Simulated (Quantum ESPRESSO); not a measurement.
Computed results, one entry a study. Some values are withheld and marked by numbers in brackets.

## SiC (Moissanite 3C): zone-centre phonons

Symmetry: F-43m, No. 216, cubic system. Conventional cell: a = 4.326 Å, b = 4.326 Å, c = 4.326 Å, α = 90.00°, β = 90.00°, γ = 90.00°. Nearest to Si lie 4 C at 1.87 Å. Nearest to C lie 4 Si at 1.87 Å. Farther neighbours are not listed.

```
CELL_PARAMETERS angstrom
0.00000 2.16279 2.16279
2.16279 0.00000 2.16279
2.16279 2.16279 0.00000
ATOMIC_POSITIONS crystal
Si 0.00000 0.00000 0.00000
C 0.25000 0.25000 0.25000
```

| Property | Result |
| --- | --- |
| method | DFT LDA, scalar-relativistic, plane waves, PseudoDojo norm-conserving pseudopotentials |
| program | Quantum ESPRESSO 7.5 |
| settings of one run | cutoff 82 Ry, 10×10×10 k-mesh, fixed occupations, response threshold 1.00e-18, field response on, q point (0, 0, 0) |
| notes | Left out of this account: PBE with PseudoDojo NC, since it is gradient-corrected and no frozen-mode check or second program bears its response out; PBEsol with PseudoDojo NC, since it is gradient-corrected and no frozen-mode check or second program bears its response out. What is said of the levels holds for those shown. These are harmonic frequencies at zero temperature: anharmonic shifts and linewidths and thermal expansion are left out. |
| space group after relaxation | F-43m |
| volume per atom | 10.1 Å³ |
| gap on the k-mesh | 1.31 eV |
| highest optical zone-centre mode (no LO-TO term) | 798.1 cm⁻¹ |
| highest mode moved by the LO-TO term | [1] |
| mean high-frequency dielectric constant | 6.91 |
| largest Born charge in size (third of the trace) | 2.73 e |
| mean static dielectric constant | 10.3 |
| imaginary optical modes at the zone centre (no q mesh in this session) | none |

**Question.** What are the withheld values?

[1] highest mode moved by the LO-TO term (SiC (Moissanite 3C)): 973.4 cm⁻¹. Along the directions run, the highest mode that the macroscopic field moves lies at 973 cm⁻¹.

Wall times in the study that this comes from, which may hold more runs than are used here (LDA, SiC, 2 atoms), on shared hosts:

| program | run | k-mesh | cutoff | hardware | runs | wall time |
| --- | --- | --- | --- | --- | --- | --- |
| Quantum ESPRESSO's pw.x | SCF | 8×8×8 | 82 Ry | 4 MPI ranks of Intel Xeon at 2.50GHz (Skylake/Cascade Lake) | 1 | 5.3 s |
| Quantum ESPRESSO's pw.x | cell relaxation | 10×10×10 | 98 Ry | 4 MPI ranks of Intel Xeon at 2.50GHz (Skylake/Cascade Lake) | 1 | 61 s |
| Quantum ESPRESSO's pw.x | SCF | 10×10×10 | 82 Ry | 4 MPI ranks of Intel Xeon at 2.50GHz (Skylake/Cascade Lake) | 1 | 18 s |
| Quantum ESPRESSO's ph.x | phonons by linear response | 10×10×10 | 82 Ry | 4 MPI ranks of Intel Xeon at 2.50GHz (Skylake/Cascade Lake) | 1 | 89 s |
| Quantum ESPRESSO's dynmat.x | zone-centre modes, IR and Raman | 10×10×10 | 82 Ry | 1 thread of Intel Xeon at 2.50GHz (Skylake/Cascade Lake) | 2 | 0.79 to 0.81 s each |

Each time is that of one step. Some steps read the files of earlier runs, which need not all be listed here.

[Host names and launcher messages were left out of these logs when they were recorded.]

[Logs are printed without paths, hosts, clocks, repeated set-up lines and the standing remarks that a program may print on its own settings, such as how far it seeks lower states.]

[Hosts, paths, dates, database ids (printed as entryN), source tags and the programs' standing remarks are cut or masked in the printed files.]
